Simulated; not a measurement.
# Monolayer HoBrO: surface electronic structure, part 3 of 3

Aim: the bands that angle-resolved photoemission would see on monolayer HoBrO, and the vacuum level. Spin–orbit coupling is left out of the bands unless a step names it.

DFT, LDA+U, plane-wave PAW, default files, scalar-relativistic (the session's first sound run).

So far, gap on the k-mesh (eV): step 3 (relaxation) 2.93.

In doubt: a part-filled 4f shell, where there is one, can sit in one of many states, so energies may not be the lowest and differences between runs may mislead.

### 5. With PBEsol

This step: DFT, PBEsol+U, plane-wave PAW, default files, scalar-relativistic.

The run is repeated with PBEsol on the same cell, to see how much the levels hang on the functional.

The input, input.yaml:

```yaml
crystal:
  lattice:
    - [3.7182630159, -3.0e-10, 0.0]
    - [-1.8591315077, 3.2201102298, 0.0]
    - [0.0, 0.0, 21.6443193028]
  atoms:
    - { symbol: Br, position: [0.3333333333, 0.6666666667, 0.6515348426] }
    - { symbol: Ho, position: [0.6666666667, 0.3333333333, 0.5646350826], spin: 4.0 }
    - { symbol: O, position: [0.0, 0.0, 0.5384972737] }
    - { symbol: O, position: [0.6666666667, 0.3333333333, 0.4615027263] }
    - { symbol: Ho, position: [0.0, 0.0, 0.4353649174], spin: 4.0 }
    - { symbol: Br, position: [0.3333333333, 0.6666666667, 0.3484651574] }
magnetization:
  spin_polarized: true
kpoints:
  mp_grid: { grid: [12, 12, 1] }
scf:
  occupations: { method: fermi_dirac, width: 0.02 }
  n_extra_bands: 8
hamiltonian:
  xc: pbesol
  pseudopotentials: { kind: paw }
  hubbard: [{ species: Ho, l: f, u_eff: 6 }]
output:
  forces: true
  write_potential: true
  volumetric_format: []
  eigenstates:
    kpoints:
      - [0.33333333, 0.33333333, 0.0]
      - [0.31666667, 0.31666667, 0.0]
      - [0.3, 0.3, 0.0]
      - [0.28333333, 0.28333333, 0.0]
      - [0.26666667, 0.26666667, 0.0]
      - [0.25, 0.25, 0.0]
      # [... 40 more points ...]
      - [0.36666667, 0.26666667, 0.0]
      - [0.35, 0.3, 0.0]
    e_range: [-8.0, 6.0]
    unfold:
      supercell_matrix: [[1, 0, 0], [0, 1, 0], [0, 0, 1]]
      layers:
        axis: 3
        edges: [0.163659, 0.425154, 0.574846, 0.576689, 0.836341]
```

Run with:

```console
> dft run input.yaml --threads 4 --pin off --max-ram 8192MiB --backend cpu --events-out ev --progress --plain --runs-dir out
```

Wall time 7.2 min (4 threads of Intel Xeon Platinum 8259CL at 2.50GHz (Skylake/Cascade Lake), shared host); peak memory 3.7 GiB; 26 min of CPU time.

Numbers from this step:

* free energy: -29021.1092 eV
* Fermi energy: 1.435 eV
* absolute magnetization: 8.089 μB
* site moments: -0.004700, 3.931, -0.01151, -0.01151, 3.931, -0.004700 μB
* gap on the k-mesh: 3.268 eV
* ionisation potential, upper face: 7.063 eV
* upper vacuum level less the lowest empty level (Kohn–Sham affinity): 3.795 eV
* ionisation potential, lower face: 7.063 eV

A(k,E), total, spin up over k along the path and E. Zero: valence-band maximum.

Ten even steps from '0' (0.1 eV⁻¹) to '9' (6.0 eV⁻¹), each cell a mean:
```
111233321100000012233333322111
000111223332223332221111111100
111111223334443322221111011111
000012222222112222222211100000
111110000000100000000000111111
110000000000000000000000000011
000000000000000000000000000000
000000000000000000000000000000
000000000000000000000000000000
000000000000000000000000000000
000000000011211000000000000000
000000124678887653211000000000
112346654443223445676665543211
899986556421112355445777899988
875334431112221112443222234688
555543344432223444344445554445
233455443445655434567777766532
554444556666666654321111111245
001111111111111111222221222210
000000001111111111111111111000
777777888888888888888777777777
777776676666666666766666677777
```
Columns: k along the path (Å⁻¹) from 0 to 2.67; rows upwards: E (eV) from -6.09 to 6.33.

Peaks of A(k,E) at the labelled points: for each region the eleven nearest the zero at most, each over 6 % of that point's highest, and the highest may be left out; weight and spread sum the levels within three half widths or 0.3 eV, so near peaks share levels. Peaks of the spectral function, the first 40 of 95 rows:

```
point  weight on  E (eV)  A (1/eV)  weight near the peak  rms spread of levels (eV)
    K      total   -5.57     11.81                     6                      0.048
    K      total   -4.03     5.823                     2                          0
    K      total   -3.49     15.44                    10                      0.158
    K      total   -2.39     9.369                     4                      0.051
    K      total   -1.75      14.9                    10                      0.184
    K      total   -1.33     11.72                    10                      0.235
    K      total    3.51     16.61                     9                       0.08
    K      total    5.09     2.719                     2                      0.193
    K      total    5.47     2.714                     2                      0.193
    K        top   -5.55     0.916                 0.449                      0.045
    K        top   -4.01     0.571                 0.167                          0
    K        top   -3.49     1.847                 1.273                      0.179
    K        top   -3.15     1.471                 1.273                      0.179
    K        top   -2.41     2.551                  1.11                       0.05
    K        top   -1.71     5.225                 3.963                      0.204
    K        top   -1.33     3.194                 2.959                      0.192
    K        top    3.51     1.351                 0.699                       0.07
    K        top    3.95     0.434                 0.519                      0.194
    K        top    5.09     0.432                  0.32                      0.193
    K        top    5.47     0.448                  0.32                      0.193
    K     middle   -5.57     9.557                 4.881                      0.049
    K     middle   -4.03     4.569                 1.629                          0
    K     middle   -3.49     11.39                 7.243                      0.148
    K     middle   -2.39     4.201                 1.753                       0.05
    K     middle   -1.83     5.139                 2.285                      0.069
    K     middle   -1.29      5.38                 4.018                      0.195
    K     middle   -1.11     5.225                 3.544                      0.123
    K     middle    3.51     13.34                 7.297                      0.082
    K     middle    5.09     1.791                 1.313                      0.193
    K     middle    5.47     1.754                 1.313                      0.193
    Γ      total   -5.53     12.33                     6                      0.036
    Γ      total   -3.57     16.84                    12                      0.174
    Γ      total   -2.77     11.84                     6                      0.078
    Γ      total   -1.79     4.335                     2                      0.062
    Γ      total   -0.63     5.112                     2                       0.05
    Γ      total   -0.05     16.52                     8                      0.036
    Γ      total    3.51     13.73                     8                      0.099
    Γ      total    4.13     3.451                     1                          0
    Γ      total    4.59     3.244                     2                       0.22
    Γ      total    5.15      6.77                     5                      0.191
```

The planar mean, electrostatic potential oscillates, so the rows of the table below give means over windows of 1 Å about each position, cut where the curve ends. Its maxima inside the range that stand out by 2 % of the span (Å: eV): 8.4: -0.515, 10.8: 2.53, 13.3: -0.515. Its minima: 7.6: -7.81, 9.7: -12.8, 12.0: -12.8, 14.0: -7.81.

From the valence-band maximum. Planar mean, electrostatic potential against z; means over each step:

```
z (Å)  planar mean, electrostatic potential (eV)
    0                                       7.06
    1                                       7.06
    2                                       7.06
    3                                       7.06
    4                                       7.06
    5                                       7.04
    6                                       6.58
    7                                      -1.17
    8                                      -4.39
    9                                      -6.90
   10                                      -8.58
   11                                     -0.403
   12                                      -11.0
   13                                      -3.58
   14                                      -6.11
   15                                       3.18
   16                                       6.91
   17                                       7.06
   18                                       7.06
   19                                       7.06
   20                                       7.06
   21                                       7.06
```

Levels are drawn here with a half width of 0.15 eV, so heights of A(k,E) don't compare between steps with other widths.

Side by side:

```
                                                                quantity  this run  base run  difference
                                   ionisation potential, upper face (eV)     7.063    7.2497      -0.187
upper vacuum level less the lowest empty level (Kohn–Sham affinity) (eV)    3.7946    4.3175      -0.523
                                                  gap on the k-mesh (eV)    3.2684    2.9322       0.336
```

One result that differs is the upper vacuum level less the lowest empty level (Kohn–Sham affinity), 3.79 eV against 4.32 eV.

### 6. Maps in the surface zone

This step: DFT, LDA+U, plane-wave PAW, default files, scalar-relativistic.

Analysers record intensity over the zone at fixed energy, so the same weights are taken on a square grid of wave vectors.

input.yaml, the sections that differ from step 5:

```yaml
hamiltonian:
  xc: lda
  pseudopotentials: { kind: paw }
  hubbard: [{ species: Ho, l: f, u_eff: 6 }]
output:
  forces: true
  write_potential: true
  volumetric_format: []
  eigenstates:
    kpoints:
      - [0.2999243, -0.2562455, 0.0]
      - [0.3699319, -0.2912493, 0.0]
      - [0.4399395, -0.326253, 0.0]
      - [-0.490053, -0.3612568, 0.0]
      - [-0.4200454, -0.3962606, 0.0]
      - [-0.3500378, -0.4312644, 0.0]
      # [... 113 more points ...]
      - [-0.0700076, 0.0350038, 0.0]
      - [0.0, 0.0, 0.0]
    e_range: [-3.0, 1.5]
    unfold:
      supercell_matrix: [[1, 0, 0], [0, 1, 0], [0, 0, 1]]
      layers:
        axis: 3
        edges: [0.163659, 0.425154, 0.574846, 0.576689, 0.836341]
# crystal, magnetization, kpoints, scf: as in step 5
```

It took 6.4 min on 4 threads; peak memory 3.7 GiB.

Numbers from this step:

```yaml
free_energy: -28707.7411 eV
fermi_energy: 1.077 eV
absolute_magnetization: 8.070 μB
site_moments: -0.002708, 3.926, -0.008448, -0.008448, 3.926, -0.002708 μB
gap_on_the_k_mesh: 2.932 eV
ionisation_potential_upper_face: 7.250 eV
upper_vacuum_level_less_the_lowest_empty_level_kohn_sham_affinity: 4.317 eV
ionisation_potential_lower_face: 7.250 eV
```

A(k, E = -0.30 eV), top over kx and ky. Zero: valence-band maximum; centre [0, 0, 0]; axes [1, 0, 0], [0, 1, 0].

Ten even steps from '0' (0.03 eV⁻¹) to '9' (6.98 eV⁻¹):
```
100000000000000000001
000000000000000000000
000000000000000000000
100000000000000000001
000000000000000000000
000000000000000000000
000000000121000000000
000000012767210000000
000000158979851000000
000000179656971000000
000000196525691000000
000000179656971000000
000000158979851000000
000000012767210000000
000000000121000000000
000000000000000000000
000000000000000000000
100000000000000000001
000000000000000000000
000000000000000000000
100000000000000000001
```
Columns: kx (Å⁻¹) from -1.18 to 1.18; rows upwards: ky (Å⁻¹) from -1.18 to 1.18.

A(k, E = -0.80 eV), top over kx and ky. Zero: valence-band maximum; centre [0, 0, 0]; axes [1, 0, 0], [0, 1, 0].

Values in eV⁻¹, 12 rows by 16 columns, each cell a mean:
```
3.13 3.71 1.67 0.40 0.28 0.47 2.18 5.27 5.27 2.18 0.47 0.28 0.40 1.67 3.71 3.13
3.55 3.36 1.20 0.27 0.17 0.32 1.35 3.99 3.99 1.35 0.32 0.17 0.27 1.20 3.36 3.55
3.43 4.68 2.51 0.83 0.74 1.25 3.32 5.37 5.37 3.32 1.25 0.74 0.83 2.51 4.68 3.43
5.15 5.46 4.44 4.22 4.37 3.73 3.85 2.32 2.32 3.85 3.73 4.37 4.22 4.44 5.46 5.15
1.11 1.16 2.34 5.77 4.31 2.02 1.05 1.23 1.23 1.05 2.02 4.31 5.77 2.34 1.16 1.11
0.22 0.29 0.84 3.99 2.49 1.07 1.62 1.75 1.75 1.62 1.07 2.49 3.99 0.84 0.29 0.22
0.22 0.29 0.84 3.99 2.49 1.07 1.62 1.75 1.75 1.62 1.07 2.49 3.99 0.84 0.29 0.22
1.11 1.16 2.34 5.77 4.31 2.02 1.05 1.23 1.23 1.05 2.02 4.31 5.77 2.34 1.16 1.11
5.15 5.46 4.44 4.22 4.37 3.73 3.85 2.32 2.32 3.85 3.73 4.37 4.22 4.44 5.46 5.15
3.43 4.68 2.51 0.83 0.74 1.25 3.32 5.37 5.37 3.32 1.25 0.74 0.83 2.51 4.68 3.43
3.55 3.36 1.20 0.27 0.17 0.32 1.35 3.99 3.99 1.35 0.32 0.17 0.27 1.20 3.36 3.55
3.13 3.71 1.67 0.40 0.28 0.47 2.18 5.27 5.27 2.18 0.47 0.28 0.40 1.67 3.71 3.13
```
Columns: kx (Å⁻¹) from -1.18 to 1.18; rows upwards: ky (Å⁻¹) from -1.18 to 1.18.

Levels are drawn here with a half width of 0.08 eV, so heights of A(k,E) don't compare between steps with other widths.

In the map at -0.30 eV the intensity peaks 0.26 Å⁻¹ from the map's centre (the map runs past the first zone), and 9 % of the points pass 30 % of that peak; the grid step of 0.12 Å⁻¹ is coarse against sharp contours.

### 7. Another try

In this try the input is made faulty on purpose, to show what that does.

This step: DFT, LDA+U, plane-wave PAW, default files, scalar-relativistic; changed: scf.convergence.dr2_threshold = -1e-06, scf.max_iter = 50.

input.yaml, the sections that differ from step 6:

```yaml
scf:
  occupations: { method: fermi_dirac, width: 0.02 }
  n_extra_bands: 8
  convergence: { dr2_threshold: -1.0e-06 }
  max_iter: 50
output:
  forces: true
  write_potential: true
  volumetric_format: []
  dos:
    projected: true
    de: 0.05
    e_range: [-30, 12]
    method: { smearing: { sigma: 0.12, scheme: gaussian } }
# crystal, magnetization, kpoints, hamiltonian: as in step 6
```

Run time: 0.04 s. Hardware: 4 threads; peak memory 0.045 GiB.

The run ended with an error.

The program's message: “Error: invalid value for `scf.convergence.dr2_threshold`: must be finite and > 0; got -0.000001 eV”

The change that led to it: scf.convergence.dr2_threshold = -1e-06.

### 8. Summary of results

```yaml
ionisation_potential: 7.25 eV
electron_affinity_kohn_sham: 4.32 eV
```

The valence top of monolayer HoBrO lies 7.25 eV below the vacuum and the lowest empty level 4.32 eV. At 21.2 eV the valence spectrum has its highest listed peaks within 10.8 eV at 1.3 eV (Br 4p) and 2.9 eV (mixed, O 2p leading). At 1486.7 eV the valence spectrum has its highest listed peaks within 13 eV at 3.4 eV (Ho 4f), 5.8 eV (Ho 4f) and 6.4 eV (Ho 4f). The shell named is the one with most of the intensity, cross sections included, not always the one with most states there. In the main run, from 1486.7 eV towards hard X-rays the Br 4s share grows by 9 points, as its cross section falls more slowly with photon energy than those of the shells it gains on. With PBEsol, the ionisation potential moves from 7.25 to 7.06 eV. The state is magnetic, reached from one typed start. The structure comes from a computed Materials Project entry, not from a measurement. Band theory can't give the multiplets or the screened and unscreened peaks that open f shells show in photoemission, so the f part is a rough guide. Spin–orbit coupling is left out, which matters for the heavy atoms here. The affinity uses the Kohn–Sham gap, which is too small, so the true affinity is lower and the true ionisation potential usually higher.

[Logs are printed without paths, hosts, clocks, repeated set-up lines and the standing remarks that a program may print on its own settings, such as how far it seeks lower states.]

[Hosts, paths, dates, database ids (printed as entryN), source tags and the programs' standing remarks are cut or masked in the printed files.]

[Maps of the electrostatic potential energy from the program leave out the sawtooth potential of an applied field or a dipole correction, so their vacuum need not be flat; work functions include it.]
